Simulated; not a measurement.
# Charge state −1 of H_F in LiF (Fm-3m), part 3 of 3

Wanted: the geometry of H_F at charge −1 in LiF (Fm-3m), and the states that it brings. We take a cell of 54 host atoms with 1 F taken out and 1 H put in.

Plane-wave PAW DFT, PBEsol and HSE06; relaxation and single points of a defect supercell at fixed charge in a uniform background.

So far. Step 4 (Single point): Under HSE06 at the zone centre alone, the highest filled state is spin up, spread over 51 of 54 atoms, and the lowest empty one, 0.55 eV above it, is spin down, spread over 51 of 54 atoms.

## (4) Single point (continued)

Level of this step: plane-wave PAW DFT, HSE06; single point of a supercell at fixed charge in a uniform background; PAW set soft_1.

Electrostatic potential energy in the ac plane at fractional y = 0.500, through the centre, with atoms of F and H within 0.45 Å of it. With pseudopotentials it is smooth inside the atoms' cores, unlike the true potential.

Values in eV, 13 rows by 16 columns, each cell a mean:
```
  7   5   3   7   6   7   6   3   6   7   7   7   3   5   7   6
  7  -9 -32 -15   6   7   0 -30 -24   3   7   6 -22 -30  -5   7
  7   3 -24 -32  -1   7   6 -16 -34 -12   7   7  -4 -31 -24   6
  7   7   6   2   6   7   7   7   3   4   7   7   7   5   3   7
  7   7   7   7   7   7   7   7   7   7   7   7   7   7   7   7
  7  -6 -22  -4   7   7   7   1   3   7   7   6 -16 -17   3   7
  7  -2 -33 -33   0   7   7  -5 -18   5   7   7 -14 -37 -21   6
  7   7   1  -9   3   7   7   7   6   7   7   7   6  -5  -6   6
  7   7   7   7   7   7   7   7   7   7   7   7   7   7   7   7
  7   0  -7   4   7   7   4  -9   0   7   7   6  -6  -4   6   7
  7  -8 -36 -26   4   7   2 -31 -35  -4   7   6 -21 -37 -15   7
  7   6 -11 -22   1   7   7  -3 -21  -8   7   7   3 -18 -16   6
  7   7   7   7   7   7   7   7   7   7   7   7   7   7   7   7
```
Columns run along a (8.5 Å; values clipped at the 3rd and 97th percentile), rows up along c (8.5 Å). Atoms in or near the plane, at fractional coordinates: F at (0.17, 0.17), F at (0.17, 0.50), F at (0.17, 0.83), F at (0.50, 0.17), H at (0.50, 0.50), F at (0.50, 0.83), F at (0.83, 0.17), F at (0.83, 0.50), F at (0.83, 0.83).

## (5) Single point

The energy is taken again at one point at (¼, ¼, ¼), on the same structure.

The sampling is now one point at (¼, ¼, ¼).

Contents of qm1_M1.hybq/input.yaml:

```yaml
crystal:
  checkpoint: "../qm1_M1.hrelax.run"
  host: checkpoint
total_charge: -1
basis:
  ecutwfc: 420
  xc_grid: 2
hamiltonian:
  xc: hse06
  pseudopotentials: { kind: paw, paw: { folder: soft_1 } }
kpoints:
  mp_grid: { grid: [1, 1, 1], shift: [0.25, 0.25, 0.25] }
magnetization:
  spin_polarized: true
  initial_magnetization: 1
  spin_locking: { lock_magnetization: hard }
scf:
  occupations: { method: fixed }
  max_iter: 80
output:
  forces: true
  charged_corrections:
    epsilon: 2.09
    static_epsilon: 9.46
    defect_position: [0.5, 0.5, 0.5]
  eigenvalues: true
checkpoint:
  read: "../qm1_M1.hrelax.run"
  write: "../qm1_M1.hybq.run"
  compress: false
  write_wavefunctions: false
  write_every: 100000
```

The run is started by

```bash
$ dft run input.yaml --threads 4 --pin off --max-ram 14131MiB --backend cpu --events-out ev --progress --plain --runs-dir out
```

Numbers of over 12 decimals in the logs are rounded to 6 here.

What it wrote:

```text
[...]
Warning: kpoints.mp_grid.shift: disabling space-group detection — at a shift other than 0 and half a step a hybrid functional's run that is held to the crystal's symmetry can end above its lowest state, and by default nothing tells of it, so the full k-mesh [...]
[...]
Crystal: 54 atoms, lattice volume = 434.138 Å³
Basis set: ecut = 420 eV, 8441 PW (Γ), exchange–correlation on 120×120×120 points (8 copies of the dense FFT grid, shifted against one another)
Bands: 187, of which v1, the nominal top of the filled ones, is band 133 counted from 1 (132 counted from 0)
Symmetry: 1 space group operations
k-points: 1
[...]
Frozen-core exchange: fock
[...]
SCF iter   5: F=-26629.539942 eV  HF=-26629.539928 eV  |F-HF|=1.45e-5  |Δ(HF+E_count)|=   1.24e-5  Δρ=5.83e-5 (↑5.83e-5 ↓4.61e-5)  dr2=1.19e-5  dr2_m=5.70e-6  M=1.000 μB ∫|m|=1.022 μB  ethr=7.84e-8  ⟨swp⟩=4.5  Hψ=970  notcnv=0
[...]
atom   1  Li    -0.00007793     0.00015253    -0.00003338
  atom   2  F     -0.01391553    -0.01423069    -0.01356328
  [... 7 atoms left out ...]
  atom  10  F      0.04889107    -0.01621091    -0.01616996
  [... 11 atoms left out ...]
  atom  22  F     -0.01629744     0.04916095    -0.01643980
  [... 3 atoms left out ...]
  atom  26  F     -0.01619640    -0.01636942     0.04886133
  [... 1 atom left out ...]
  atom  28  H      0.00079133    -0.00021800    -0.00013563
  atom  29  Li    -0.01360702    -0.01333443     0.03670494
  [... 3 atoms left out ...]
  atom  33  Li    -0.01353076     0.03658699    -0.01363156
  [... 1 atom left out ...]
  atom  35  Li    -0.03633123     0.01347608     0.01348791
  [... 9 atoms left out ...]
  atom  45  Li     0.03676210    -0.01327740    -0.01356785
  [... 1 atom left out ...]
  atom  47  Li     0.01314258    -0.03668148     0.01344868
  [... 3 atoms left out ...]
  atom  51  Li     0.01333400     0.01369338    -0.03677647
  [... 3 atoms left out ...]
  max |Σ_I F_I| component: 2.85e-5 eV/Å
[...]
E_corr1          = +1.314032  (monopole, q²α_M/2εL)
[...]
--- Band table (eV) ---
[...]
[key lines of the parts left out:]
Magnetization: 1.0000 μB (133.0000 up, 132.0000 down)
Free energy (F): -26629.542390 eV
Fermi energy:    10.532094 (↑ 10.532094, ↓ 1.948454) eV
```

It took 2.7 min on 4 threads of Arm Neoverse V1, shared host; peak memory 1.9 GiB; 10 min of CPU time.

Under HSE06 at one point at (¼, ¼, ¼) the largest force component on this structure is 0.06 eV/Å. Filled and empty levels lie 0.54 eV apart.

The largest moments in the atoms' spheres: Li1 0.01, Li11 0.01, Li23 0.01, Li39 0.01, Li31 0.01, Li15 0.01 μB.

From the caveats of place-levels on the HSE06 run of this state at one point at (¼, ¼, ¼), each cut to its opening words:

- charge −1 (1 μB): how wide its charge is, is not read beside other atoms or cores, and a band state would take no correction
- charge −1 (1 μB): a band-filling correction moves a carrier to the host's band edge, which changes its energy by -0.175 eV
- charge −1 (1 μB): its alignment with the host at atomic sites is doubtful: the cell is too small to show whether the defect's potential has decayed: take a larger one
- charge −1 (1 μB): flagged: gap may close across zone
- charge −1 (1 μB): flagged: stability check not made

## (6) What came out

| Item | Value |
| --- | --- |
| charge | −1 |
| total moment | 1.00 μB, locked in the input |
| energy gained in the first finished relaxation of this state as set up | 0.29 eV, from the randomly displaced start |
| largest displacement from the ideal sites (HSE06) | 0.01 Å, counted against the far atoms |
| neighbours of H28 (HSE06) | Li 2.01, Li 2.01, Li 2.01, Li 2.01, Li 2.01, Li 2.01 Å |
| move of H28 off its site | 0.00 Å |
| highest filled state at the first k-point | spin up, spread over 51 of 54 atoms |
| lowest empty state at the first k-point | 0.55 eV above it, spin down, spread over 51 of 54 atoms |
| largest moment in an atom's sphere | 0.01 μB on Li1, 6.0 Å from the centre |
| largest moment in an atom's sphere | 0.01 μB on Li1, 6.0 Å from the centre |

At charge −1 the cell relaxes by 0.29 eV from its start (a figure that depends in part on that start) in its first finished relaxation; after the last one (HSE06) atoms stand up to 0.01 Å from the ideal sites; at the first k-point the highest filled state is spread over 51 of 54 atoms and the lowest empty one lies 0.55 eV above it. place-levels (HSE06) holds charge −1 at 1 μB, and puts (0/−1) at 11.63 eV (with band filling) above the valence top, with a gap of 11.55 eV. The energy fell by 0.288 eV from the randomly displaced start; against the sites as typed, F26 ends farthest off, by 0.01 Å, once the mean shift is taken out. Under HSE06, from the first step to the last the energy fell by 0.007 eV, and the largest move was 0.010 Å (F8). Under HSE06 the spin or a carrier reads as spread out; as far as it is, those hyperfine couplings shrink as the cell grows and aren't those of a centre alone. Under HSE06 at one point at (¼, ¼, ¼), the place-levels run that reads this state adds a band-filling term of -0.18 eV, which it does where it finds carriers beyond a band edge of the host. Keep in mind: one k-point off the zone centre stands for the whole zone; the images are only 8.5 Å apart.

[Logs are printed without paths, hosts, clocks, repeated set-up lines and the standing remarks that a program may print on its own settings, such as how far it seeks lower states.]

[Hosts, paths, dates, database ids (printed as entryN), source tags and the programs' standing remarks are cut or masked in the printed files.]

[A defect's name tells the site on which it was built; relaxed atoms can leave that site.]

[For some hosts the program warned that the k-mesh of the response run may be too coarse for force constants and the static dielectric constant; such warnings are not shown here.]
